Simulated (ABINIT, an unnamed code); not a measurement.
# How the form of the self-energy moves the gap of KZnF3 (Pm-3m), part 2 of 2

Aim: compare treatments of exchange, screening and correlation for the gap of KZnF3 (Pm-3m).

ABINIT 10.8.3.22 (patched build); LDA and many-body steps on it, plane waves. Known limits of the many-body steps: not at the basis limit; d shell near the gap, gap tends to lie low; coarse k mesh.

So far. Step 5 (G0W0, Hybertsen-Louie plasmon pole): Against G0W0 in ABINIT (2×2×2 mesh, 69 bands, screening to 114.3 eV, Godby-Needs plasmon pole), the gap moves by +0.505 eV. Step 6 (G0W0, von der Linden-Horsch plasmon pole): Against G0W0 in ABINIT (2×2×2 mesh, 69 bands, screening to 114.3 eV, Godby-Needs plasmon pole), the gap moves by −0.033 eV.

### Step 7. One-shot COHSEX

This step: one-shot COHSEX on LDA, plane waves, norm-conserving pseudopotentials.

Contents of run.abi:

```
acell 3*1.0 Angstrom
rprim 
  4.050000000000 0.000000000000 0.000000000000
  0.000000000000 4.050000000000 0.000000000000
  0.000000000000 0.000000000000 4.050000000000
ntypat 3
znucl 19 30 9
natom 5
typat 1 2 3 3 3
xred 
  0.000000000000 0.000000000000 0.000000000000
  0.500000000000 0.500000000000 0.500000000000
  0.500000000000 0.500000000000 0.000000000000
  0.000000000000 0.500000000000 0.500000000000
  0.500000000000 0.000000000000 0.500000000000
pp_dirpath "pseudos"
pseudos "K.upf, Zn.upf, F.upf"
ecut 36
ngkpt 2 2 2
nshiftk 1
shiftk 0 0 0
kptopt 1
chksymbreak 0
istwfk *1
occopt 1
irdwfk 1
optdriver 4
nband 69
gwcalctyp 7
ecutsigx 36
symsigma 1
nkptgw 2
kptgw 
  0.5000000000 0.5000000000 0.5000000000
  0.0000000000 0.0000000000 0.0000000000
bdgw 
  24 28
  23 28
ecuteps 4.2
irdscr 1
indata_prefix "in"
outdata_prefix "out"
tmpdata_prefix "tmp"
```

Started as:

```
> abinit run.abi > log
```

Numbers of over 12 decimals in the logs are rounded to 6 here.

The log of the run:

```text
.Version 10.8.3.22 of ABINIT. v10.8.2 released Aug 2026.

 Symmetries : space group Pm -3 m (#221); Bravais cP (primitive cubic)
[... echo of the input left out ...]
== DATASET  1 ==================================================================
-   mpi_nproc: 1, omp_nthreads: -1 (-1 if OMP is not activated)

--- !DatasetInfo
iteration_state: {dtset: 1, }
dimensions: {natom: 5, nkpt: 4, mband: 69, nsppol: 1, nspinor: 1, nspden: 1, mpw: 4680, }
cutoff_energies: {ecut:  36.0, pawecutdg:  -1.0, }
[...]
Band     E0 <VxcDFT>   SigX SigC(E0)      Z dSigC/dE  Sig(E)    E-E0       E
[...]
27  10.205 -10.303  -4.442  -4.056   1.000   0.000  -8.499   1.804  12.009
       28  10.205 -10.303  -4.442  -4.056   1.000   0.000  -8.499   1.804  12.009

== END DATASET(S) ==============================================================
================================================================================

 -outvars: echo values of variables after computation  --------
           etotal      0.0000000000E+00
            nband          69
             nkpt           4
          spgroup         221
 [... the other variables as echoed above ...]

 Calculation completed.
```

This step gave:

```yaml
quasiparticle_gap_on_the_points_computed: 8.642 eV
starting_gap_on_the_mesh: 3.736 eV
k_of_the_valence_top: 0.5, 0.5, 0.5
k_of_the_conduction_bottom: 0, 0, 0
least_direct_quasiparticle_gap_on_the_computed_points: 10.52 eV
```

Against G0W0 in ABINIT (2×2×2 mesh, 69 bands, screening to 114.3 eV, Godby-Needs plasmon pole), the gap moves by +0.759 eV.

### Step 8. One-shot Hartree-Fock

This step: one-shot Hartree-Fock on LDA, plane waves, norm-conserving pseudopotentials.

run.abi: that of step 7 with these lines changed.

```diff
@@ -27,4 +27,4 @@
 optdriver 4
-nband 69
-gwcalctyp 7
+nband 29
+gwcalctyp 5
 ecutsigx 36
@@ -38,4 +38,4 @@
   23 28
-ecuteps 4.2
-irdscr 1
+ixc_sigma 40
+fftgw 31
 indata_prefix "in"
```

Started as:

```
> abinit run.abi > log
```

The log of the run:

```text
.Version 10.8.3.22 of ABINIT. v10.8.2 released Aug 2026.

 Symmetries : space group Pm -3 m (#221); Bravais cP (primitive cubic)
[... echo of the input left out ...]
== DATASET  1 ==================================================================
-   mpi_nproc: 1, omp_nthreads: -1 (-1 if OMP is not activated)

--- !DatasetInfo
iteration_state: {dtset: 1, }
dimensions: {natom: 5, nkpt: 4, mband: 29, nsppol: 1, nspinor: 1, nspden: 1, mpw: 4680, }
cutoff_energies: {ecut:  36.0, pawecutdg:  -1.0, }
[...]
Band     E0 <VxcDFT>   SigX SigC(E0)      Z dSigC/dE  Sig(E)    E-E0       E
[...]
27  10.205 -10.303  -4.442   0.000   1.000   0.000  -4.442   5.860  16.066
       28  10.205 -10.303  -4.442   0.000   1.000   0.000  -4.442   5.860  16.066

== END DATASET(S) ==============================================================
================================================================================

 -outvars: echo values of variables after computation  --------
           etotal      0.0000000000E+00
            nband          29
             nkpt           4
          spgroup         221
 [... the other variables as echoed above ...]

 Calculation completed.
```

This step gave:

```yaml
quasiparticle_gap_on_the_points_computed: 16.76 eV
starting_gap_on_the_mesh: 3.736 eV
k_of_the_valence_top: 0.5, 0.5, 0.5
k_of_the_conduction_bottom: 0, 0, 0
least_direct_quasiparticle_gap_on_the_computed_points: 18.46 eV
```

Against G0W0 in ABINIT (2×2×2 mesh, 69 bands, screening to 114.3 eV, Godby-Needs plasmon pole), the gap moves by +8.878 eV.

### Step 9. Screening, 2×2×2 mesh, 69 bands, screening to 114.3 eV

This step: RPA screening on LDA, plane waves, norm-conserving pseudopotentials.

run.abi: that of step 8 with these lines changed.

```diff
@@ -26,16 +26,14 @@
 irdwfk 1
-optdriver 4
-nband 29
-gwcalctyp 5
-ecutsigx 36
-symsigma 1
-nkptgw 2
-kptgw 
-  0.5000000000 0.5000000000 0.5000000000
-  0.0000000000 0.0000000000 0.0000000000
-bdgw 
-  24 28
-  23 28
-ixc_sigma 40
-fftgw 31
+optdriver 3
+nband 69
+ecuteps 4.2
+inclvkb 2
+awtr 1
+symchi 1
+gwcalctyp 2
+nfreqre 16
+freqremax 40 eV
+nfreqim 8
+spmeth 1
+nomegasf 120
 indata_prefix "in"
```

Started as:

```
> abinit run.abi > log
```

The log of the run:

```text
.Version 10.8.3.22 of ABINIT. v10.8.2 released Aug 2026.

 Symmetries : space group Pm -3 m (#221); Bravais cP (primitive cubic)
[... echo of the input left out ...]
== DATASET  1 ==================================================================
-   mpi_nproc: 1, omp_nthreads: -1 (-1 if OMP is not activated)

--- !DatasetInfo
iteration_state: {dtset: 1, }
dimensions: {natom: 5, nkpt: 4, mband: 69, nsppol: 1, nspinor: 1, nspden: 1, mpw: 4680, }
cutoff_energies: {ecut:  36.0, pawecutdg:  -1.0, }
electrons: {nelect:   5.00000000E+01, charge:   0.00000000E+00, occopt:   1.00000000E+00, tsmear:   1.00000000E-02, }

 SCREENING: Calculation of the susceptibility and dielectric matrices

 Based on a program developped by R.W. Godby, V. Olevano, G. Onida, and L. Reining.
 Incorporated in ABINIT by V. Olevano, G.-M. Rignanese, and M. Torrent.
.Using double precision arithmetic ; gwpc =  8

[... cell and pseudopotentials left out ...]
--------------------------------------------------------------------------------

 ==== K-mesh for the wavefunctions ====
 Number of points in the irreducible wedge :     4
[... list of points left out ...]
 Together with 48 symmetry operations and time-reversal symmetry
 yields     8 points in the full Brillouin Zone.

 ==== Q-mesh for the screening function ====
 Number of points in the irreducible wedge :     4
[... list of points left out ...]
 Together with 48 symmetry operations and time-reversal symmetry
 yields     8 points in the full Brillouin Zone.

 setmesh: FFT mesh size selected  =    27x   27x   27
          total number of points  =        19683

 vcoul_init : cutoff-mode = AUXILIARY_FUNCTION
 q-points for optical limit:   1
     1)      0.000010    0.000020    0.000030

- screening: taking advantage of time-reversal symmetry
- Maximum band index for partially occupied states nbvw = 25
- Remaining bands to be divided among processors   nbcw = 44
- Number of bands treated by each node ~44

 Number of electrons calculated from density =   50.0000; Expected =   50.0000
 average of density, n =  0.111534
 r_s =    1.2887
 omega_plasma =   32.2151 [eV]

 calculating chi0 at frequencies [eV] :
  1    0.000000E+00    0.000000E+00
  2    2.666667E+00    0.000000E+00
  3    5.333333E+00    0.000000E+00
[...]
23    0.000000E+00    8.204631E+01
 24    0.000000E+00    1.155221E+02

--------------------------------------------------------------------------------
  q-point number  1        q = ( 0.000000, 0.000000, 0.000000) [r.l.u.]
--------------------------------------------------------------------------------
[... chi0 elements left out ...]
  [... further frequencies ...]

 No. of calculated frequencies >  15, stop printing
 For q-point:  0.000010 0.000020 0.000030
  dielectric constant =   2.4055
  dielectric constant without local fields =   2.5388

  Average fulfillment of the sum rule on Im[epsilon] for q-point    1 :     26.73  [%]
[... wings left out ...]
  q-point number  2        q = ( 0.500000, 0.000000, 0.000000) [r.l.u.]
--------------------------------------------------------------------------------
[... chi0 elements left out ...]
  [... further frequencies ...]

 No. of calculated frequencies >  15, stop printing
  Average fulfillment of the sum rule on Im[epsilon] for q-point    2 :     33.20  [%]

 [... 2 further q-points ...]
```

Numbers from this step:

```
ε∞ with local fields, on this mesh, along the program's q direction : 2.405
the same without local fields                                       : 2.539
plasma frequency                                                    : 32.22 eV
plane waves in the screening matrix                                 : 179
```

### Step 10. G0W0, contour deformation

This step: G0W0 on LDA, plane waves, norm-conserving pseudopotentials.

run.abi: that of step 9 with these lines changed.

```diff
@@ -26,14 +26,16 @@
 irdwfk 1
-optdriver 3
+optdriver 4
 nband 69
+gwcalctyp 2
+ecutsigx 36
+symsigma 1
+nkptgw 2
+kptgw 
+  0.5000000000 0.5000000000 0.5000000000
+  0.0000000000 0.0000000000 0.0000000000
+bdgw 
+  24 28
+  23 28
 ecuteps 4.2
-inclvkb 2
-awtr 1
-symchi 1
-gwcalctyp 2
-nfreqre 16
-freqremax 40 eV
-nfreqim 8
-spmeth 1
-nomegasf 120
+irdscr 1
 indata_prefix "in"
```

Started as:

```
> abinit run.abi > log
```

The log of the run:

```text
.Version 10.8.3.22 of ABINIT. v10.8.2 released Aug 2026.

 Symmetries : space group Pm -3 m (#221); Bravais cP (primitive cubic)
[... echo of the input left out ...]
== DATASET  1 ==================================================================
-   mpi_nproc: 1, omp_nthreads: -1 (-1 if OMP is not activated)

--- !DatasetInfo
iteration_state: {dtset: 1, }
dimensions: {natom: 5, nkpt: 4, mband: 69, nsppol: 1, nspinor: 1, nspden: 1, mpw: 4680, }
cutoff_energies: {ecut:  36.0, pawecutdg:  -1.0, }
[...]
Band     E0 <VxcDFT>   SigX SigC(E0)      Z dSigC/dE  Sig(E)    E-E0       E
[...]
28  10.205 -10.303  -4.442  -2.805   0.876  -0.141  -7.626   2.676  12.882
       28   0.000   0.000   0.000   0.000   0.000   0.000   0.000   0.000   0.000

== END DATASET(S) ==============================================================
================================================================================

 -outvars: echo values of variables after computation  --------
           etotal      0.0000000000E+00
            nband          69
             nkpt           4
          spgroup         221
 [... the other variables as echoed above ...]

 Calculation completed.
```

Numbers from this step:

```
G0W0 gap on the points computed              : 7.835 eV
starting gap on the mesh                     : 3.736 eV
k of the valence top                         : 0.5, 0.5, 0.5
k of the conduction bottom                   : 0, 0, 0
least direct G0W0 gap on the computed points : 9.349 eV
```

Against G0W0 in ABINIT (2×2×2 mesh, 69 bands, screening to 114.3 eV, Godby-Needs plasmon pole), the gap moves by −0.048 eV.

### Step 11. Side by side

```csv
run,mesh,bands,screening cutoff (eV),DFT gap (eV),gap on the mesh (eV),direct (eV),ε∞ used
"G0W0, Godby-Needs plasmon pole",2×2×2,69,114.3,3.736,7.883,9.416,2.40
"G0W0, Hybertsen-Louie plasmon pole",2×2×2,69,114.3,3.736,8.388,9.841,2.40
"G0W0, von der Linden-Horsch plasmon pole",2×2×2,69,114.3,3.736,7.850,9.569,2.40
one-shot COHSEX,2×2×2,69,114.3,3.736,8.642,10.516,2.40
one-shot Hartree-Fock,2×2×2,-,-,3.736,16.761,18.462,-
"G0W0, contour deformation",2×2×2,69,114.3,3.736,7.835,9.349,2.41
```

### Step 12. Summary of results

| Quantity | Value |
| --- | --- |
| G0W0, Godby-Needs plasmon pole | 7.883 eV |
| G0W0, Hybertsen-Louie plasmon pole | 8.388 eV |
| G0W0, von der Linden-Horsch plasmon pole | 7.850 eV |
| one-shot COHSEX | 8.642 eV |
| one-shot Hartree-Fock | 16.761 eV |
| G0W0, contour deformation | 7.835 eV |
| known limits | not at the basis limit; d shell near the gap, gap tends to lie low; coarse k mesh |

In words: G0W0, Hybertsen-Louie plasmon pole: +0.505 eV against G0W0, Godby-Needs plasmon pole. G0W0, von der Linden-Horsch plasmon pole: −0.033 eV against G0W0, Godby-Needs plasmon pole. One-shot COHSEX: +0.759 eV against G0W0, Godby-Needs plasmon pole. One-shot Hartree-Fock: +8.878 eV against G0W0, Godby-Needs plasmon pole. G0W0, contour deformation: −0.048 eV against G0W0, Godby-Needs plasmon pole. Bare exchange alone opens the gap to 16.76 eV; against G0W0, correlation takes back 8.88 eV. Static COHSEX lies above G0W0: it lacks the factor Z and overstates the Coulomb hole of the filled states. Bands and cutoff are finite, so the gap is not at the basis limit. The miss can reach some tenths of an eV and take either sign; the mesh is an error of its own. In the G0W0 runs levels were corrected at 2 k points alone, so a gap called «on the mesh» is the least over those, and an edge elsewhere would be missed. The 2×2×2 mesh is coarse for this cell, which bears on the long-range parts of exchange and screening. This is the ideal cubic cell; many perovskites, halides above all, are cubic only on average, and local tilts or off-centring can widen the gap. A d shell, filled or nearly so, lies near the gap. One-shot GW converges very slowly in bands there, not always from below, and on a semilocal start the gap tends to come out low; starts rich in exact exchange can overshoot instead.

[Paths, hosts, dates, memory and timing lines, banners, echoed tables and standing remarks are left out of the program output.]

[Logs are printed without paths, hosts, clocks, repeated set-up lines and the standing remarks that a program may print on its own settings, such as how far it seeks lower states.]

[Runs of the session that timed out or met a known fault of the program may be left out.]

[Hosts, paths, dates, database ids (printed as entryN), source tags and the programs' standing remarks are cut or masked in the printed files.]

[G0W0 gaps are taken among the corrected bands and points alone; a level outside them can change the order at an edge.]

[Where the unnamed code stands beside ABINIT at settings called matched, ABINIT's density can come from a denser mesh and the files from another edition; pairs whose starting gaps differed by over 0.03 eV were left out, so agreement reads better than it is.]
